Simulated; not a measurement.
# Carriers in ZnO

Wanted: the gap, valleys, effective masses and constant-relaxation-time transport of ZnO.

Method: DFT PBEsol, scalar-relativistic, plane waves, PAW; PAW set soft_1.

## 1. Starting point

The structure is hexagonal, space group P6_3/mmc (No. 194). The conventional cell has a = 3.288 Å, b = 3.288 Å, c = 7.130 Å, α = 90.00°, β = 90.00°, γ = 120.00°. Nearest to Zn lie 3 O at 1.90 Å. Nearest to O lie 3 Zn at 1.90 Å. Farther neighbours and most contacts between anions are not listed.

## 2. A first look on a coarse mesh

A cheap first run: it tells metal from semiconductor and sets the mesh and the occupations of what follows.

The input, input.yaml:

```yaml
crystal:
  lattice:
    - [3.2879671587, 0.0, 0.0]
    - [-1.6439835793, 2.8474630862, 0.0]
    - [0.0, 0.0, 7.13044135]
  atoms:
    - { symbol: Zn, position: [0.0, 0.0, 0.75] }
    - { symbol: Zn, position: [0.0, 0.0, 0.25] }
    - { symbol: O, position: [0.33333333, 0.66666667, 0.25] }
    - { symbol: O, position: [0.66666667, 0.33333333, 0.75] }
kpoints:
  mp_grid: { grid: [6, 6, 4] }
hamiltonian:
  xc: pbesol
  pseudopotentials: { kind: paw, paw: { folder: soft_1 }, xc_functional: pbe }
scf:
  occupations: { method: gaussian, width: 0.1 }
output:
  forces: true
  stress: true
  eigenvalues: true
basis:
  ecutwfc: 600.0
```

Launch:

```bash
$ dft run input.yaml --threads 8 --pin off --max-ram 16384MiB --backend cpu --events-out ev --progress --plain --runs-dir out
```

Numbers of over 12 decimals in the logs are rounded to 6 here.

What it wrote:

```text
Engine: dft, aarch64-unknown-linux-gnu
Pseudopotentials: kind: paw
Pseudopotential: Zn, paw, valence charge 12, recommended cutoff 420 eV (normal), soft_1/Zn.paw
Pseudopotential: O, paw, valence charge 6, recommended cutoff 420 eV (normal), soft_1/O.paw
Functional definition: PBEsol
  exchange = pbesol_x
  correlation = pbesol_c
Crystal: 4 atoms, lattice volume = 66.758 Å³
Basis set: ecut = 600 eV, 2285 PW (Γ), exchange–correlation on 54×54×120 points (8 copies of the dense FFT grid, shifted against one another)
Bands: 22, of which v1, the nominal top of the filled ones, is band 18 counted from 1 (17 counted from 0)
Symmetry: 24 space group operations
Space group: P63/mmc (ITA 194), of the structure as read, at distance tolerance 4.1e-5 Å
k-points: 21 of 144
Non-local potential: Zn, projectors of the file, l = 0: 2, l = 1: 2, l = 2: 3, l = 3: 1
Non-local potential: O, projectors of the file, l = 0: 2, l = 1: 2, l = 2: 1
PAW form: soft (Blöchl's): semilocal exchange-correlation on the pseudo side does not see the compensation charge
PAW frozen core: Zn, regenerated for the run's functional, and the local potential with it (the file was generated under x = pbe(κ = 0.804, μ = 0.219515), c = pbe(β = 0.066725))
PAW frozen core: O, regenerated for the run's functional, and the local potential with it (the file was generated under x = pbe(κ = 0.804, μ = 0.219515), c = pbe(β = 0.066725))
PAW one-centre angular grid: Zn, 590 points (default); XC on 64 Gauss nodes
PAW one-centre angular grid: O, 110 points (default); XC on 64 Gauss nodes
Initial density: superposition of atomic densities (chi_scale 0.1, normalization cell, long waves kept (reshape's long-wave potential 0.00 eV rms))
Initial wavefunctions: pseudopotential atomic-orbital guess
Functional: x = pbesol(κ = 0.804, μ = 0.123457), c = pbesol(β = 0.046)
SCF iter   1: F=—  HF=-7684.003682 eV  |F-HF|=—  |Δ(HF+E_count)|=         —  Δρ=9.05e-2  dr2=2.98e0  ethr=3.10e-3  ⟨swp⟩=5.3  Hψ=2319  notcnv=0
preconditioner: auto → Resta (q_TF=auto, 2.461 Å⁻¹)  ε∞=5.6  [insulator: Δε(μ)=1.275 eV  Ē_g=12.756 eV  σ=0.100 eV  W_gap=1.00  n_scr=22 (ndim 8)  ℏωp=27.3 eV  f_vac=0.116  D(μ)=0.00/eV (n_scr^D=0)  ε∞_Penn≈5.6]
SCF iter   2: F=—  HF=-7683.235530 eV  |F-HF|=—  |Δ(HF+E_count)|=   7.68e-1  Δρ=1.94e-2  dr2=2.63e-1  ethr=3.10e-3  ⟨swp⟩=2.7  Hψ=1077  notcnv=0
SCF iter   3: F=—  HF=-7683.121550 eV  |F-HF|=—  |Δ(HF+E_count)|=   1.14e-1  Δρ=1.59e-2  dr2=1.44e-1  ethr=7.30e-4  ⟨swp⟩=2.0  Hψ=1050  notcnv=0
SCF iter   4: F=—  HF=-7683.114497 eV  |F-HF|=—  |Δ(HF+E_count)|=   7.05e-3  Δρ=7.42e-3  dr2=2.06e-2  ethr=4.01e-4  ⟨swp⟩=2.1  Hψ=880  notcnv=0
SCF iter   5: F=—  HF=-7683.127309 eV  |F-HF|=—  |Δ(HF+E_count)|=   1.28e-2  Δρ=2.25e-3  dr2=2.43e-3  ethr=5.73e-5  ⟨swp⟩=2.0  Hψ=1048  notcnv=0
SCF iter   6: F=—  HF=-7683.127405 eV  |F-HF|=—  |Δ(HF+E_count)|=   9.62e-5  Δρ=7.52e-4  dr2=3.28e-4  ethr=6.75e-6  ⟨swp⟩=2.0  Hψ=787  notcnv=0
SCF iter   7: F=—  HF=-7683.127512 eV  |F-HF|=—  |Δ(HF+E_count)|=   1.06e-4  Δρ=1.44e-4  dr2=1.36e-5  ethr=9.12e-7  ⟨swp⟩=2.1  Hψ=762  notcnv=0
SCF iter   8: F=—  HF=-7683.127531 eV  |F-HF|=—  |Δ(HF+E_count)|=   1.89e-5  Δρ=1.18e-4  dr2=7.62e-6  ethr=3.79e-8  ⟨swp⟩=2.0  Hψ=840  notcnv=0
SCF iter   9: F=—  HF=-7683.127530 eV  |F-HF|=—  |Δ(HF+E_count)|=   7.90e-7  Δρ=1.55e-5  dr2=2.01e-7  ethr=2.12e-8  ⟨swp⟩=2.3  Hψ=803  notcnv=0
SCF iter  10: F=-7683.127530 eV  HF=-7683.127530 eV  |F-HF|=7.72e-9  |Δ(HF+E_count)|=   2.32e-7  Δρ=4.30e-6  dr2=7.55e-9  ethr=2.78e-10  ⟨swp⟩=5.3  Hψ=2132  notcnv=0
SCF 1 converged in 10 iterations: F = -7683.127530 eV  dr2 = 7.55e-9
  greatest PAW one-centre occupation: 0.988 electrons in one spin orbital (limit 2), on the Zn atom at site 1 (counted from 0), in its partial waves of l = 2
SCF converged after 10 iterations
Free energy (F): -7683.127530 eV
Harris-Foulkes:  -7683.127530 eV  (|F-HF|=7.72e-9)
Internal energy: -7683.127530 eV  (E = F + TS)
E sigma→0 (E₀):  -7683.127530 eV
Fermi energy:    3.753664 eV
--- Per-component energies (eV) ---
  E_band       = -74.350583
  E_kinetic    = 624.562214
  E_local      = -5360.929660  (includes V_loc(G=0)·N_el)
  E_nonlocal   = 1756.420157
  E_hartree    = 2057.816170
  E_xc         = -292.909731
  E_vxc        = -278.796827  (∫ρ·V_xc dr)
  E_paw        = -4037.259178  (= ΣΔE_a)
  E_vpaw       = -931.234460  (= ΣTr[D̂ρ^β])
  E_aug_tail   = 0.000393  (compensation charges beyond the density's cutoff)
  E_ewald      = -2432.493183
  E_core_change = 1.665288  (= ΣΔE_core)
  E_smearing   = -0.000000  (= −TS)
  E_closure    = -0.000000  (closes the sum)
  Σ components = -7683.127530   (vs F -7683.127530, Δ=0.00e0)
--- Forces (eV/Å), atoms counted from 1 ---
  atom   1  Zn    -0.00000000     0.00000000     0.00000000
  atom   2  Zn    -0.00000000    -0.00000000    -0.00000000
  atom   3  O     -0.00000000     0.00000000     0.00000000
  atom   4  O      0.00000000    -0.00000000    -0.00000000
  max |Σ_I F_I| component: 1.57e-16 eV/Å
--- Stress (GPa, compression-positive) ---
       -6.229507      -0.000000       0.000000
        0.000000      -6.229507       0.000000
        0.000000       0.000000      -0.783767
  P = ⅓ Tr σ = -4.4143 GPa (-44.143 kbar)
--- Band table (eV; the first three rows and the last of 21) ---
  k-point 0: bands = [... 14 lower, 3.3570, 3.3570, 3.3652, 3.3652, 4.1100, 6.6506, 8.4617, 14.2500]
  k-point 1: bands = [... 14 lower, 3.3583, 3.3583, 3.3641, 3.3641, 4.4620, 6.1080, 9.1632, 12.2513]
  k-point 2: bands = [... 14 lower, 3.3613, 3.3613, 3.3613, 3.3613, 5.2323, 5.2323, 10.5389, 10.5389]
  k-point 20: bands = [... 14 lower, -0.3353, -0.3353, 2.6635, 2.6635, 9.1162, 9.1162, 12.4004, 12.4004]
```

The job ended after 0.59 s (8 threads of Arm Neoverse V2, shared host; peak memory 0.45 GiB; 3.4 s of CPU time).

The column dr2 measures how far the density is from self-consistency, as an energy; F and HF (Harris–Foulkes) agree once it is small.

A gap read on the k-mesh alone can miss the band edges.

This step gave:

| Item | Value |
| --- | --- |
| free energy | -7683.1275 eV |
| pressure | -4.414 GPa |
| energy per atom | -1920.7819 eV |
| volume per atom | 16.69 Å³/atom |
| VBM k | 0, 0, 0 |
| CBM k | 0, 0, 0 |
| gap on the ground-state mesh | 0.7448 eV |
| direct gap on the ground-state mesh | 0.7448 eV |

The cell starts stretched (-4.4 GPa), and the mesh shows a gap of 0.74 eV.

## 3. Relaxation

Gaps and masses hang on the geometry, which is therefore relaxed at this level first.

input.yaml, the sections that differ from step 2:

```yaml
kpoints:
  mp_grid: { grid: [9, 9, 4] }
scf:
  occupations: { method: gaussian, width: 0.02 }
relax:
  adjacent_minimum: "off"
  f_tol: 0.005
  max_steps: 80
  cell: { stress_tol: 0.05 }
# crystal, hamiltonian, output, basis: as in step 2
```

What it wrote:

```text
[...]
Crystal: 4 atoms, lattice volume = 66.758 Å³
Basis set: ecut = 600 eV, 2285 PW (Γ), exchange–correlation on 54×54×120 points (8 copies of the dense FFT grid, shifted against one another)
Bands: 22, of which v1, the nominal top of the filled ones, is band 18 counted from 1 (17 counted from 0)
Symmetry: 24 space group operations
[...]
k-points: 36 of 324
[...]
SCF iter   1: F=—  HF=-7684.007216 eV  |F-HF|=—  |Δ(HF+E_count)|=         —  Δρ=9.05e-2  dr2=2.97e0  ethr=3.10e-3  ⟨swp⟩=6.0  Hψ=4019  notcnv=0
[...]
SCF iter  10: F=-7683.132129 eV  HF=-7683.132129 eV  |F-HF|=6.42e-9  |Δ(HF+E_count)|=   2.40e-7  Δρ=2.94e-6  dr2=3.97e-9  ethr=2.78e-10  ⟨swp⟩=5.1  Hψ=3637  notcnv=0
SCF 1 converged in 10 iterations: F = -7683.132129 eV  dr2 = 3.97e-9
[...]
relax step   1: F+E_penalty+E_count = -7683.13212855 eV  Δ(F+E_penalty+E_count) = +0.000e0 eV  max|allowed force component| = 2.984e-16 eV/Å  Δτ_max = 0.0000 Å  P = -4.416 GPa  Ω = 66.758 Å³  (10 SCF iters, dr2 threshold 1.00e-7 eV, accepted)
Crystal: 4 atoms, lattice volume = 64.453 Å³
Basis set: ecut = 600 eV, 2175 PW (Γ), exchange–correlation on 54×54×120 points (8 copies of the dense FFT grid, shifted against one another)
[...]
iter 1 solved again at ethr=7.51e-6 eV; its pass at ethr=3.10e-3 eV (dr2=2.70e-3 eV) is discarded
[...]
SCF iter   7: F=-7683.168745 eV  HF=-7683.168745 eV  |F-HF|=4.84e-8  |Δ(HF+E_count)|=   7.01e-7  Δρ=7.79e-6  dr2=4.98e-8  ethr=1.11e-9  ⟨swp⟩=5.6  Hψ=3577  notcnv=0
SCF 2 converged in 7 iterations: F = -7683.168745 eV  dr2 = 4.98e-8
relax step   2: F+E_penalty+E_count = -7683.16874507 eV  Δ(F+E_penalty+E_count) = -3.662e-2 eV  max|allowed force component| = 2.845e-16 eV/Å  Δτ_max = 0.0000 Å  P = -2.504 GPa  Ω = 64.453 Å³  energy of the carried Pulay correction = +2.832e-4 eV  (7 SCF iters, dr2 threshold 4.00e-7 eV, accepted)
Crystal: 4 atoms, lattice volume = 59.965 Å³
Basis set: ecut = 600 eV, 2043 PW (Γ), exchange–correlation on 54×54×120 points (8 copies of the dense FFT grid, shifted against one another)
[...]
SCF iter   7: F=-7683.192894 eV  HF=-7683.192894 eV  |F-HF|=9.10e-8  |Δ(HF+E_count)|=   3.43e-7  Δρ=1.46e-5  dr2=1.68e-7  ethr=1.11e-9  ⟨swp⟩=3.7  Hψ=3676  notcnv=0
SCF 3 converged in 7 iterations: F = -7683.192894 eV  dr2 = 1.68e-7
relax step   3: F+E_penalty+E_count = -7683.19289444 eV  Δ(F+E_penalty+E_count) = -2.415e-2 eV  max|allowed force component| = 3.701e-16 eV/Å  Δτ_max = 0.0000 Å  P = +0.650 GPa  Ω = 59.965 Å³  energy of the carried Pulay correction = +8.550e-4 eV  (7 SCF iters, dr2 threshold 4.00e-7 eV, accepted)
[...]
relax step   4: F+E_penalty+E_count = -7683.19792834 eV  Δ(F+E_penalty+E_count) = -5.034e-3 eV  max|allowed force component| = 2.868e-16 eV/Å  Δτ_max = 0.0000 Å  P = +0.790 GPa  Ω = 58.417 Å³  energy of the carried Pulay correction = +1.055e-3 eV  (6 SCF iters, dr2 threshold 4.00e-7 eV, accepted)
[...]
relax step   5: F+E_penalty+E_count = -7683.20086251 eV  Δ(F+E_penalty+E_count) = -2.934e-3 eV  max|allowed force component| = 1.486e-16 eV/Å  Δτ_max = 0.0000 Å  P = +0.244 GPa  Ω = 55.779 Å³  energy of the carried Pulay correction = +1.405e-3 eV  (7 SCF iters, dr2 threshold 4.00e-7 eV, accepted)
[...]
relax step   6: F+E_penalty+E_count = -7683.20200242 eV  Δ(F+E_penalty+E_count) = -1.140e-3 eV  max|allowed force component| = 2.961e-16 eV/Å  Δτ_max = 0.0000 Å  P = +0.004 GPa  Ω = 56.761 Å³  energy of the carried Pulay correction = +1.270e-3 eV  (6 SCF iters, dr2 threshold 3.63e-7 eV, accepted)
[...]
relax step   7: F+E_penalty+E_count = -7683.20201531 eV  Δ(F+E_penalty+E_count) = -1.290e-5 eV  max|allowed force component| = 2.972e-16 eV/Å  Δτ_max = 0.0000 Å  P = +0.003 GPa  Ω = 56.910 Å³  energy of the carried Pulay correction = +1.250e-3 eV  (6 SCF iters, dr2 threshold 7.57e-9 eV, accepted)
Basis set: ecut = 600 eV, 1921 PW (Γ), exchange–correlation on 54×54×108 points (8 copies of the dense FFT grid, shifted against one another)
[...]
SCF iter   7: F=-7683.201196 eV  HF=-7683.201196 eV  |F-HF|=0.00e0  |Δ(HF+E_count)|=  3.64e-12  Δρ=9.08e-8  dr2=3.17e-12  ethr=1.00e-12  ⟨swp⟩=3.4  Hψ=3374  notcnv=0
SCF 8 converged in 7 iterations: F = -7683.201196 eV  dr2 = 3.17e-12
relax step   8: F+E_penalty+E_count = -7683.20119639 eV  Δ(F+E_penalty+E_count) = +8.189e-4 eV  max|allowed force component| = 2.961e-16 eV/Å  Δτ_max = 0.0000 Å  P = -0.003 GPa  Ω = 56.910 Å³  stress off target by 5.17e-3 GPa  SCF on the basis re-selected at this cell (its energy is not comparable with the rows above)  (7 SCF iters)
basis re-selected at this cell: Δ(F+E_penalty+E_count) = +8.189e-4 eV, ΔP = -0.006 GPa vs the last step (what re-selecting the basis moved, of the pressure what is left beyond the Pulay correction that the steps carried, after the strain that the cell walked since its last selection, with what the two solves' SCF thresholds leave and, on support functions, any second-order correction that the steps lacked; it is no measure of the basis error at this ecutwfc). The dense FFT grid was sized anew with the basis: this SCF ran on 27×27×54 points, the steps before it on 27×27×60, so part of this shift can come from that change (see relax.cell in the input reference). [rest of the remark cut]
SCF converged after 7 iterations
Free energy (F): -7683.201196 eV
[...]
Internal energy: -7683.201196 eV  (E = F + TS)
E sigma→0 (E₀):  -7683.201196 eV
Fermi energy:    5.299641 eV
[...]
--- Stress (GPa, compression-positive) ---
       -0.002087       0.000000       0.000000
       -0.000000      -0.002087       0.000000
        0.000000       0.000000      -0.005171
  P = ⅓ Tr σ = -0.0031 GPa (-0.031 kbar)
--- Band table (eV; the first three rows and the last of 36) ---
  k-point 0: bands = [... 14 lower, 4.9550, 4.9550, 4.9781, 4.9781, 5.6207, 9.0890, 10.4757, 17.6162]
  k-point 1: bands = [... 14 lower, 4.9588, 4.9588, 4.9752, 4.9752, 6.1415, 8.2755, 11.5092, 15.5258]
  k-point 2: bands = [... 14 lower, 4.9674, 4.9674, 4.9674, 4.9674, 7.1525, 7.1525, 13.3053, 13.3053]
  k-point 35: bands = [... 14 lower, 1.0275, 1.0275, 4.1515, 4.1515, 10.5158, 10.5158, 14.2180, 14.2180]
--- Relaxed structure (7 steps of the walk, 7 accepted, 1 SCFs on fresh bases) ---
  F+E_penalty+E_count = -7683.20119639 eV   max|allowed force component| = 2.961e-16 eV/Å   (the final SCF, on the basis selected at the relaxed cell)
  cell:  # Å, volume = 56.9103 Å³
    - [3.239740, -2.844407438880893e-11, 0]
    - [-1.619870, 2.805697, 0]
    - [0, 0, 6.260944]
  atoms:
    - { symbol: Zn, position: [0, 0, 0.750000] }
    - { symbol: Zn, position: [0, 0, 0.250000] }
    - { symbol: O, position: [0.333333, 0.666667, 0.250000] }
    - { symbol: O, position: [0.666667, 0.333333, 0.750000] }
```

The job ended after 5.5 s (8 threads; peak memory 0.52 GiB).

The steps of the relaxation:

```csv
step,energy less that of the first step (eV),largest force component (eV/Å),pressure (GPa),volume (Å³)
1,0.0000,0.0000,-4.42,66.76
2,-0.0366,0.0000,-2.50,64.45
3,-0.0608,0.0000,0.65,59.96
4,-0.0658,0.0000,0.79,58.42
5,-0.0687,0.0000,0.24,55.78
6,-0.0699,0.0000,0.00,56.76
7,-0.0699,0.0000,0.00,56.91
8*,-0.0691,0.0000,0.00,56.91
```

Relaxation steps marked * repeat the geometry before them on a plane-wave basis chosen anew for their cell, so energy and pressure can jump there.

Forces are held to the 24 operations that the run works with; a distortion that breaks them can't arise in this run.

```csv
cell as run,before,after,change
a (Å),3.288,3.240,-1.5 %
b (Å),3.288,3.240,-1.5 %
c (Å),7.130,6.261,-12.2 %
volume (Å³/atom),16.69,14.23,-14.8 %
```

The relaxed structure:

```xyz
4
Lattice="3.2397 0.0000 0.0000 -1.6199 2.8057 0.0000 0.0000 0.0000 6.2609" Properties=species:S:1:pos:R:3 pbc="T T T"
Zn    0.0000    0.0000    4.6957
Zn    0.0000    0.0000    1.5652
O     0.0000    1.8705    1.5652
O     1.6199    0.9352    4.6957
```

Numbers from this step:

```yaml
free_energy: -7683.2012 eV
pressure: -0.003115 GPa
energy_per_atom: -1920.8003 eV
volume_per_atom: 14.23 Å³/atom
gap_on_the_ground_state_mesh: 0.6426 eV
direct_gap_on_the_ground_state_mesh: 0.6426 eV
```

The relaxation ends with a pressure of 0.00 GPa.

## 4. Relaxing the structure

This relaxation starts from the cell in which the run before ended, with a plane-wave basis chosen for that cell.

input.yaml, the sections that differ from step 3:

```yaml
crystal:
  lattice:
    - [3.239739819, 0.0, 0.0]
    - [-1.6198699095, 2.8056969849, 0.0]
    - [0.0, 0.0, 6.2609438861]
  atoms:
    - { symbol: Zn, position: [0.0, 0.0, 0.75] }
    - { symbol: Zn, position: [0.0, 0.0, 0.25] }
    - { symbol: O, position: [0.3333333333, 0.6666666667, 0.25] }
    - { symbol: O, position: [0.6666666667, 0.3333333333, 0.75] }
# kpoints, hamiltonian, scf, output, basis, relax: as in step 3
```

What it wrote:

```text
[...]
Crystal: 4 atoms, lattice volume = 56.910 Å³
Basis set: ecut = 600 eV, 1921 PW (Γ), exchange–correlation on 54×54×108 points (8 copies of the dense FFT grid, shifted against one another)
Bands: 22, of which v1, the nominal top of the filled ones, is band 18 counted from 1 (17 counted from 0)
Symmetry: 24 space group operations
[...]
k-points: 36 of 324
[...]
--- Relaxed structure (1 steps of the walk, 1 accepted, 1 SCFs on fresh bases) ---
[...]
cell:  # Å, volume = 56.9103 Å³
    - [3.239740, 0.0, 0.0]
    - [-1.619870, 2.805697, 0.0]
    - [0.0, 0.0, 6.2609438861]
  atoms:
    - { symbol: Zn, position: [0.0, 0.0, 0.75] }
    - { symbol: Zn, position: [0.0, 0.0, 0.25] }
    - { symbol: O, position: [0.333333, 0.666667, 0.25] }
    - { symbol: O, position: [0.666667, 0.333333, 0.75] }
[key lines of the parts left out:]
SCF converged after 6 iterations
Free energy (F): -7683.201196 eV
Fermi energy:    5.299640 eV
P = ⅓ Tr σ = -0.0031 GPa (-0.031 kbar)
```

Elapsed: 1.4 s, on 8 threads; peak memory 0.49 GiB.

Little changed from the start: no atom moved by 0.005 Å and no cell edge by 0.1 %.

Numbers from this step:

```
pressure : -0.003106 GPa
```

## 5. Tight relaxation

The runs that follow take small differences, which need a base closer to rest than an ordinary relaxation gives.

input.yaml, as its differences from that of step 4:

```diff
@@ -16,3 +16,3 @@
 scf:
-  occupations: { method: gaussian, width: 0.02 }
+  occupations: { method: fixed }
 output:
@@ -25,4 +25,4 @@
   adjacent_minimum: "off"
-  f_tol: 0.005
-  max_steps: 80
-  cell: { stress_tol: 0.05 }
+  f_tol: 0.001
+  max_steps: 60
+  cell: { stress_tol: 0.01 }
```

What it wrote:

```text
[...]
Crystal: 4 atoms, lattice volume = 56.910 Å³
Basis set: ecut = 600 eV, 1921 PW (Γ), exchange–correlation on 54×54×108 points (8 copies of the dense FFT grid, shifted against one another)
Bands: 22, of which v1, the nominal top of the filled ones, is band 18 counted from 1 (17 counted from 0)
Symmetry: 24 space group operations
[...]
k-points: 36 of 324
[...]
--- Relaxed structure (1 steps of the walk, 1 accepted, 1 SCFs on fresh bases) ---
[...]
cell:  # Å, volume = 56.9103 Å³
    - [3.239740, 0.0, 0.0]
    - [-1.619870, 2.805697, 0.0]
    - [0.0, 0.0, 6.2609438861]
  atoms:
    - { symbol: Zn, position: [0.0, 0.0, 0.75] }
    - { symbol: Zn, position: [0.0, 0.0, 0.25] }
    - { symbol: O, position: [0.333333, 0.666667, 0.25] }
    - { symbol: O, position: [0.666667, 0.333333, 0.75] }
[key lines of the parts left out:]
SCF converged after 8 iterations
Free energy (F): -7683.201196 eV
Fermi energy:    4.978099 eV
P = ⅓ Tr σ = -0.0031 GPa (-0.031 kbar)
```

Run time: 1.5 s. Hardware: 8 threads; peak memory 0.49 GiB.

Little changed from the start: no atom moved by 0.005 Å and no cell edge by 0.1 %.

Numbers from this step:

```yaml
pressure: -0.003111 GPa
```

(Part 1 of 2 ends here.)

[Launcher and loader lines and one remark on files are left out of these logs.]

[Logs are printed without paths, hosts, clocks, repeated set-up lines and the standing remarks that a program may print on its own settings, such as how far it seeks lower states.]

[Hosts, paths, dates, database ids (printed as entryN), source tags and the programs' standing remarks are cut or masked in the printed files.]
